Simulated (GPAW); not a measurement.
# BaTiO3: what the settings do to the optical spectrum

Aim: to see which settings the spectrum of BaTiO3 depends on, and what each costs.

Method: DFT, LDA, plane-wave PAW (GPAW data sets), scalar-relativistic, RPA, optical limit, in GPAW 26.7.0.

### Step 1. The starting structure

The structure is tetragonal, space group P4/mmm (No. 123). The conventional cell has a = 4.000 Å, b = 4.000 Å, c = 4.018 Å, α = 90.00°, β = 90.00°, γ = 90.00°. Nearest to Ba lie 12 O at 2.83 Å. Nearest to Ti lie 6 O at 2.00 to 2.01 Å. Nearest to O lie 2 Ti at 2.00 Å and 4 Ba at 2.83 Å. Nearest to O lie 2 Ti at 2.01 Å and 4 Ba at 2.83 Å. Farther neighbours and most contacts between anions are not listed.

### Step 2. Ground state

The self-consistent density comes first; it also tells whether there is a gap, which decides the occupations and the need for a Drude term.

This step: DFT, LDA, plane-wave PAW (GPAW data sets), scalar-relativistic, ground state (GPAW 26.7.0).

gs.py

```python
from ase import Atoms
from ase.dft.bandgap import bandgap
from gpaw import GPAW, PW, FermiDirac

atoms = Atoms(['Ba', 'Ti', 'O', 'O', 'O'],
              cell=[[3.999800000000, 0.000000000000, 0.000000000000],
                    [0.000000000000, 3.999800000000, 0.000000000000],
                    [0.000000000000, 0.000000000000, 4.018000000000]],
              scaled_positions=[[0.000000000000, 0.000000000000, 0.000000000000],
                                [0.500000000000, 0.500000000000, 0.500000000000],
                                [0.000000000000, 0.500000000000, 0.500000000000],
                                [0.500000000000, 0.000000000000, 0.500000000000],
                                [0.500000000000, 0.500000000000, 0.000000000000]],
              pbc=[True, True, True])
atoms.calc = GPAW(mode=PW(500), xc='LDA', kpts={'size': (6, 6, 6), 'gamma': True},
                  occupations=FermiDirac(0.05), maxiter=150, txt='gs.txt')
print('energy (eV)', atoms.get_potential_energy())
print('Fermi level (eV)', atoms.calc.get_fermi_level())
print('valence electrons', atoms.calc.get_number_of_electrons())
print('gap (eV)', bandgap(atoms.calc, output=None)[0])
print('direct gap (eV)', bandgap(atoms.calc, direct=True, output=None)[0])
atoms.calc.write('gs.gpw')
```

Launch:

```bash
OMP_NUM_THREADS=1 python gs.py
```

Numbers of over 12 decimals in the logs are rounded to 6 here.

The program printed:

```text
__  _  _
 | _ |_)|_||  |
 |__||  | ||/\| - 26.7.0

Versions:
  Python: 3.12.14
  ASE:    3.29.0
  Numpy:  2.5.5
  Scipy:  1.18.1
  Libxc:  7.0.0

Input parameters:
  mode=PW(ecut=500.0),
  kpts=MonkhorstPack(size=(6, 6, 6), gamma=True),
  maxiter=150,
  occupations=Occupations(name='fermi-dirac', width=0.05, fixmagmom=False),
  xc=XC(name='LDA')

Diagonalizing LCAO Hamiltonian
Converting LCAO to pw mode
   .---------.
[...]
|         26 |        12.224 |     0.000 |
|         27 |        14.437 |     0.000 |

Gap: 1.683 eV
Transition (v -> c):
  (s=0, k=39, n=19, [0.50, 0.50, 0.50]) -> (s=0, k=0, n=20, [0.00, 0.00, 0.00])
Direct/indirect transitions are different
Direct gap: 1.821 eV
Transition at: (s=0, k=0, n=19, [0.00, 0.00, 0.00])

--- standard output ---
energy (eV) -42.397426
Fermi level (eV) 8.131194
valence electrons 40.0
gap (eV) 1.682705
direct gap (eV) 1.820933
[key lines of the parts left out:]
Converged in 11 steps
Free energy:     -42.397426
dipole moment: (-35.365390, -35.365390, -35.526718)  # |e|*Ang
```

It took 40 s on 1 thread of Arm Neoverse V1, shared host; peak memory 0.18 GiB.

This step gave:

```
energy                 : -42.40 eV
Fermi energy           : 8.131 eV
gap on the k-mesh      : 1.683 eV
direct gap on the mesh : 1.821 eV
electrons              : 40
```

There is a gap, 1.68 eV on this mesh (points off the mesh can give less), so no carriers' term is needed.

### Step 3. Bands for the response

At the fixed density, many empty bands are solved on the mesh of the response, since the spectrum sums over them.

This step: DFT, LDA, plane-wave PAW (GPAW data sets), scalar-relativistic, bands at fixed density (GPAW 26.7.0).

nscf.py

```python
from ase.dft.bandgap import bandgap
from gpaw import GPAW, FermiDirac

calc = GPAW('gs.gpw').fixed_density(kpts={'size': (8, 8, 8), 'gamma': True}, nbands=49, convergence={'bands': 43},
                                    occupations=FermiDirac(0.001), txt='nscf.txt')
print('gap (eV)', bandgap(calc, output=None)[0])
print('direct gap (eV)', bandgap(calc, direct=True, output=None)[0])
print('top band over the Fermi level (eV)', min(calc.get_eigenvalues(kpt=k)[42] for k in range(len(calc.get_ibz_k_points()))) - calc.get_fermi_level())
calc.write('full.gpw', mode='all')
```

Launch:

```bash
OMP_NUM_THREADS=1 python nscf.py
```

The program printed:

```text
Diagonalizing LCAO Hamiltonian
Converting LCAO to pw mode
convergence criteria:
- Maximum integral of absolute [eigenst]ate change: 4e-08 eV^2 / valence electron
maximum number of iterations: 150

SCF iterations
|iter     |      energy | eigst |  dens |
|iter:   1||             | +3.01 |       |
|iter:   2||             | +1.83 |       |
|iter:   3||             | +0.83 |       |
[...]
|iter:   9||             | -6.31 |       |
|iter:  10||             | -7.35 |       |
|iter:  11||             | -7.98c|       |
SCF steps: 11
  __  _  _
 | _ |_)|_||  |
 |__||  | ||/\| - 26.7.0

Versions:
  Python: 3.12.14
  ASE:    3.29.0
  Numpy:  2.5.5
  Scipy:  1.18.1
  Libxc:  7.0.0

Input parameters:
  mode=PW(ecut=500.0),
  convergence={'bands': 43},
  gpts=array([21, 21, 21]),
  kpts=MonkhorstPack(size=(8, 8, 8), gamma=True),
  maxiter=150,
  nbands=49,
  occupations=Occupations(name='fermi-dirac', width=0.001, fixmagmom=False),
  parallel={},
  xc=XC(name='LDA')

--- standard output ---
gap (eV) 1.682705
direct gap (eV) 1.820933
top band over the Fermi level (eV) 19.936574
```

Run time: 2 min. Hardware: 1 thread; peak memory 0.29 GiB.

### Step 4. Dielectric function, RPA

Transitions between filled and empty bands, summed over the zone, give the optical response, so mesh, band count and broadening shape it.

The induced potential is part of this response.

This step: DFT, LDA, plane-wave PAW (GPAW data sets), scalar-relativistic, RPA, optical limit (GPAW 26.7.0).

df.py

```python
from gpaw.response.df import DielectricFunction

df = DielectricFunction('full.gpw', frequencies={'type': 'nonlinear', 'domega0': 0.03, 'omega2': 8},
                        ecut=30,
                        eta=0.15,
                        nbands=43,
                        txt='df.txt')
for direction in ['x', 'z']:
    df.get_dielectric_function(xc='RPA', direction=direction, filename=f'df_{direction}.csv')
```

Launch:

```bash
OMP_NUM_THREADS=1 python df.py
```

The program printed:

```text
Using integrator: PointIntegrator
NonLinearFrequencyDescriptor(from 0.000 to 79.533 eV, 519 points)
Nonperiodic BCs:  [False False False]
Using integrator: PointIntegrator
NonLinearFrequencyDescriptor(from 0.000 to 79.533 eV, 519 points)
Nonperiodic BCs:  [False False False]

Calculating chi0 body with:
    Ground state adapter containing:
    Number of spins: 1
    Number of kpoints: 512
    Number of irreducible kpoints: 75
    Number of completely occupied states: 20
    Number of partially occupied states: 20

    Linear response parametrization:
    q_c: [0.0, 0.0, 0.0]
[...]
Calculating chi0 optical extensions with:
    Ground state adapter containing:
    Number of spins: 1
    Number of kpoints: 512
    Number of irreducible kpoints: 75
    Number of completely occupied states: 20
    Number of partially occupied states: 20

    Linear response parametrization:
    Number of frequency points: 519
    Planewave cutoff: 30.0
    Number of bands: 43
    Number of planewaves: 27
    Broadening (eta): 0.15
Integrating chi0 head and wings.

Symmetries of q_c:
    Direct symmetries (Uq -> q): 16
    Indirect symmetries (TUq -> q): 0
In total 16 allowed symmetries.

75 groups of equivalent kpoints. 85.3515625% reduction.

Integral kind: spectral function wings
```

Wall time 23 s (1 thread); peak memory 0.3 GiB.

Numbers from this step:

```
electronic dielectric constant ε∞, mean over x, y and z (by symmetry where fewer were run) : 6.330
main peak of Im epsilon, first axis                                                        : 3.953 eV
centre of weight of the strongest loss peak in the window                                  : 12.99 eV
```

The Im ε has structure finer than the step of the table below, so its rows give means over 1 eV, whole bins alone (the curve runs from 0 to 19.9 eV). Peaks (eV: height): E ∥ x 3.9: 7.48, 7.3: 4.95, 9.0: 4.90; E ∥ z 4.0: 7.27, 7.2: 4.96, 9.0: 4.91.

Values under the direct gap are tails of Lorentzian lines. The Im ε by photon energy; means over each step:

```
photon energy (eV)  E ∥ x  E ∥ z
                 1  0.112  0.112
                 2  0.982  0.983
                 3   3.83   3.82
                 4   6.48   6.39
                 5   3.76   3.78
                 6   3.03   3.04
                 7   4.37   4.38
                 8   4.20   4.11
                 9   4.37   4.36
                10   3.87   3.85
                11   2.76   2.78
                12   1.83   1.84
                13  0.999   1.02
                14  0.959  0.970
                15   1.21   1.21
                16   1.32   1.30
                17   1.58   1.57
                18   1.76   1.78
                19   1.91   1.92
```

### Step 5. Long-range kernel, α = 0.5 with scissors of 1.5 eV

A model kernel that shifts strength to the edge, as excitons do.

This step: DFT, LDA, plane-wave PAW (GPAW data sets), scalar-relativistic, linear-response TDDFT with the long-range kernel, α = 0.5, optical limit (GPAW 26.7.0).

df.py

```python
from gpaw.response.df import DielectricFunction

df = DielectricFunction('full.gpw', frequencies={'type': 'nonlinear', 'domega0': 0.03, 'omega2': 8},
                        ecut=30,
                        eta=0.15,
                        nbands=43,
                        eshift=1.5,
                        txt='df.txt')
for direction in ['x']:
    df.get_dielectric_function(xc='LR0.5', direction=direction, filename=f'df_{direction}.csv')
```

Launch:

```bash
OMP_NUM_THREADS=1 python df.py
```

The program printed:

```text
Using integrator: PointIntegrator
NonLinearFrequencyDescriptor(from 0.000 to 79.533 eV, 519 points)
Nonperiodic BCs:  [False False False]
Using integrator: PointIntegrator
NonLinearFrequencyDescriptor(from 0.000 to 79.533 eV, 519 points)
Nonperiodic BCs:  [False False False]

Calculating chi0 body with:
    Ground state adapter containing:
    Number of spins: 1
    Number of kpoints: 512
    Number of irreducible kpoints: 75
    Number of completely occupied states: 20
    Number of partially occupied states: 20

    Linear response parametrization:
    q_c: [0.0, 0.0, 0.0]
[...]
Calculating chi0 optical extensions with:
    Ground state adapter containing:
    Number of spins: 1
    Number of kpoints: 512
    Number of irreducible kpoints: 75
    Number of completely occupied states: 20
    Number of partially occupied states: 20

    Linear response parametrization:
    Number of frequency points: 519
    Planewave cutoff: 30.0
    Number of bands: 43
    Number of planewaves: 27
    Broadening (eta): 0.15
Integrating chi0 head and wings.

Symmetries of q_c:
    Direct symmetries (Uq -> q): 16
    Indirect symmetries (TUq -> q): 0
In total 16 allowed symmetries.

75 groups of equivalent kpoints. 85.3515625% reduction.

Integral kind: spectral function wings
```

The job ended after 23 s (1 thread; peak memory 0.3 GiB).

Read-outs, printed or worked out from the files:

```
electronic dielectric constant ε∞ along x                 : 6.051
main peak of Im epsilon, first axis                       : 5.309 eV
centre of weight of the strongest loss peak in the window : 14.54 eV
```

The Im ε has structure finer than the step of the table below, so its rows give means over 1 eV, whole bins alone (the curve runs from 0 to 19.9 eV). Peaks (eV: height): base run 3.9: 7.48, 7.3: 4.95, 9.0: 4.90; long-range kernel, α = 0.5 with scissors of 1.5 eV 4.7: 8.79, 5.3: 10.2, 8.7: 5.45.

The runs together. The Im ε by photon energy; means over each step:

```
photon energy (eV)  base run  long-range kernel, α = 0.5 with scissors of 1.5 eV
                 1     0.112                                              0.0451
                 2     0.982                                               0.125
                 3      3.83                                               0.633
                 4      6.48                                                4.10
                 5      3.76                                                8.52
                 6      3.03                                                5.92
                 7      4.37                                                3.42
                 8      4.20                                                4.31
                 9      4.37                                                4.72
                10      3.87                                                4.66
                11      2.76                                                3.82
                12      1.83                                                2.99
                13     0.999                                                2.10
                14     0.959                                                1.19
                15      1.21                                               0.873
                16      1.32                                                1.11
                17      1.58                                                1.25
                18      1.76                                                1.51
                19      1.91                                                1.68
```

ε∞ along x goes from 6.34 to 6.05, the main peak goes from 3.95 to 5.31 eV and the centre of weight of the strongest loss peak goes from 13.0 to 14.5 eV, at about the same cost with the bands' step included (this step alone took 23 s, against 23 s). Kernel and scissors change together here, so their effects are mixed. The two runs hold different numbers of directions, so their times don't compare closely.

### Step 6. Fewer bands

Transitions reach only as high as the empty bands summed, and the bands left out also lower the static response.

This step: DFT, LDA, plane-wave PAW (GPAW data sets), scalar-relativistic, RPA, optical limit (GPAW 26.7.0).

df.py

```python
from gpaw.response.df import DielectricFunction

df = DielectricFunction('full.gpw', frequencies={'type': 'nonlinear', 'domega0': 0.03, 'omega2': 8},
                        ecut=30,
                        eta=0.15,
                        nbands=27,
                        txt='df.txt')
for direction in ['x']:
    df.get_dielectric_function(xc='RPA', direction=direction, filename=f'df_{direction}.csv')
```

Launch:

```bash
OMP_NUM_THREADS=1 python df.py
```

The program printed:

```text
Using integrator: PointIntegrator
NonLinearFrequencyDescriptor(from 0.000 to 64.819 eV, 497 points)
Nonperiodic BCs:  [False False False]
Using integrator: PointIntegrator
NonLinearFrequencyDescriptor(from 0.000 to 64.819 eV, 497 points)
Nonperiodic BCs:  [False False False]

Calculating chi0 body with:
    Ground state adapter containing:
    Number of spins: 1
    Number of kpoints: 512
    Number of irreducible kpoints: 75
    Number of completely occupied states: 20
    Number of partially occupied states: 20

    Linear response parametrization:
    q_c: [0.0, 0.0, 0.0]
[...]
Calculating chi0 optical extensions with:
    Ground state adapter containing:
    Number of spins: 1
    Number of kpoints: 512
    Number of irreducible kpoints: 75
    Number of completely occupied states: 20
    Number of partially occupied states: 20

    Linear response parametrization:
    Number of frequency points: 497
    Planewave cutoff: 30.0
    Number of bands: 27
    Number of planewaves: 27
    Broadening (eta): 0.15
Integrating chi0 head and wings.

Symmetries of q_c:
    Direct symmetries (Uq -> q): 16
    Indirect symmetries (TUq -> q): 0
In total 16 allowed symmetries.

75 groups of equivalent kpoints. 85.3515625% reduction.

Integral kind: spectral function wings
```

Run time: 12 s. Hardware: 1 thread; peak memory 0.3 GiB.

Numbers from this step:

- electronic dielectric constant ε∞ along x: 5.259
- main peak of Im epsilon, first axis: 3.956 eV

The runs together. Im ε against photon energy; read off at these points:

```
photon energy (eV)  base run  fewer bands
              0.00         0            0
              0.50    0.0418       0.0406
              1.00     0.100       0.0976
              1.50     0.238        0.234
              2.00     0.910        0.904
              2.50      2.30         2.28
              3.00      3.79         3.76
              3.30      5.34         5.30
              3.50      4.57         4.53
              3.94      7.48         7.43
              4.00      7.44         7.40
              4.50      5.47         5.50
              5.00      3.80         3.83
              5.50      2.78         2.78
              6.00      3.19         3.17
              6.50      3.36         3.31
              7.00      4.47         4.36
              7.27      4.95         4.78
              7.50      4.40         4.21
              8.00      3.90            -
              8.50      4.47            -
              9.00      4.89            -
              9.50      3.81            -
             10.00      3.89            -
             10.50      3.74            -
             11.00      2.62            -
             11.50      2.28            -
             12.00      1.76            -
             12.50      1.30            -
             13.00     0.960            -
             13.50     0.839            -
             14.00     0.935            -
             14.50      1.07            -
             15.00      1.20            -
             15.50      1.12            -
             16.00      1.34            -
             16.50      1.48            -
             17.00      1.69            -
             17.50      1.58            -
             18.00      1.91            -
             18.50      1.80            -
             19.00      1.85            -
             19.50      2.16            -
```

ε∞ along x goes from 6.34 to 5.26 and the main peak hardly moves (3.953 to 3.956 eV), at about the same cost with the bands' step included (this step alone took 12 s, against 23 s). The two runs hold different numbers of directions, so their times don't compare closely.

(Continued in part 2 of 2.)

[Machine, clock and banner lines and Python warnings are left out of the logs.]

[Logs are printed without paths, hosts, clocks, repeated set-up lines and the standing remarks that a program may print on its own settings, such as how far it seeks lower states.]

[Hosts, paths, dates, database ids (printed as entryN), source tags and the programs' standing remarks are cut or masked in the printed files.]
